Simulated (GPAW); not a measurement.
The Cl K edge of atom 2 in RbCl (Pm-3m), with 8 Rb at 3.24 Å (cubic, site symmetry m-3m), was computed in 2 ways: full core hole (charged cell) and no core hole. Program and functional: GPAW, LDA, Gaussian full width 0.9 eV up to 4 eV, rising linearly to 3.5 eV at 25 eV; cells of 2 and 16 atoms (the run without a hole in the smaller).

Each run is counted from its own lowest empty level or Fermi level and scaled to a mean of 1 over its first 20 eV.

| E (eV) | run 1 | run 2 |
| --- | --- | --- |
| -2.0 | 0.00 | 0.00 |
| -1.0 | 0.00 | 0.00 |
| 0.0 | 0.00 | 0.01 |
| 1.0 | 0.26 | 0.36 |
| 2.0 | 0.88 | 1.53 |
| 3.0 | 1.08 | 1.81 |
| 4.0 | 1.46 | 2.26 |
| 5.0 | 3.12 | 1.85 |
| 6.0 | 1.91 | 0.80 |
| 7.0 | 0.88 | 0.41 |
| 8.0 | 0.45 | 0.27 |
| 9.0 | 0.61 | 0.42 |
| 10.0 | 0.81 | 0.68 |
| 11.0 | 0.63 | 0.69 |
| 12.0 | 0.71 | 0.75 |
| 13.0 | 0.67 | 0.76 |
| 14.0 | 0.71 | 0.86 |
| 15.0 | 0.89 | 1.01 |
| 16.0 | 0.94 | 1.03 |
| 17.0 | 0.97 | 1.09 |
| 18.0 | 1.12 | 1.28 |
| 19.0 | 1.23 | 1.33 |
| 20.0 | 1.15 | 1.12 |
| 21.0 | 1.00 | 0.89 |
| 22.0 | 0.90 | 0.80 |
| 23.0 | 0.85 | 0.80 |
| 24.0 | 0.85 | 0.87 |
| 25.0 | 0.94 | 1.00 |
| 26.0 | 1.04 | 1.09 |
| 27.0 | 1.06 | 1.06 |
| 28.0 | 0.99 | 0.96 |
| 29.0 | 0.90 | 0.88 |

**Question.** Which run is which?

Run 1: no core hole (area from −2 to 6 eV 7.9, main maxima 5.1 eV (3.14), 9.8 eV (0.82) and 19.1 eV (1.23)). Run 2: full core hole (charged cell) (area from −2 to 6 eV 8.4, main maxima 4.4 eV (2.48) and 18.7 eV (1.35)). With each curve scaled to its own mean, the area from −2 to 6 eV with the hole is 8.4 against 7.9, and the centre of weight from −1 to 20 eV moves by +0.0 eV (first and strongest maxima below 20 eV: 5.1 eV (3.14), 9.8 eV (0.82) and 19.1 eV (1.23) without the hole, 4.4 eV (2.48) and 18.7 eV (1.35) with it); the shape changes all the same, by 40 % r.m.s.

What the underlying runs cost (GPAW, LDA, RbCl, cutoff 430 eV), all on 4 MPI ranks of Arm Neoverse V2, shared host:

| run | atoms | k-mesh | spectrum's k-mesh | empty bands | core hole | wall time |
| --- | --- | --- | --- | --- | --- | --- |
| SCF | 2 | 7×7×7 | – | – | – | 2.6 s |
| core-level spectrum | 2 | 7×7×7 | 6×6×6 | 34 | – | 15 s |
| core-level spectrum | 16 | 3×3×3 | 3×3×3 | 251 | FCH | 3 min |

[Hosts, paths, dates, database ids (printed as entryN), source tags and the programs' standing remarks are cut or masked in the printed files.]

[Lists of maxima count a maximum above −3 eV only where it reaches 4 % of the highest in the window and stands out from its surroundings by 2 % of it (1.5 % where it reaches 55 %); shoulders and weaker maxima are passed over, and of the rest the first, up to two pre-edge ones and the few strongest are named.]
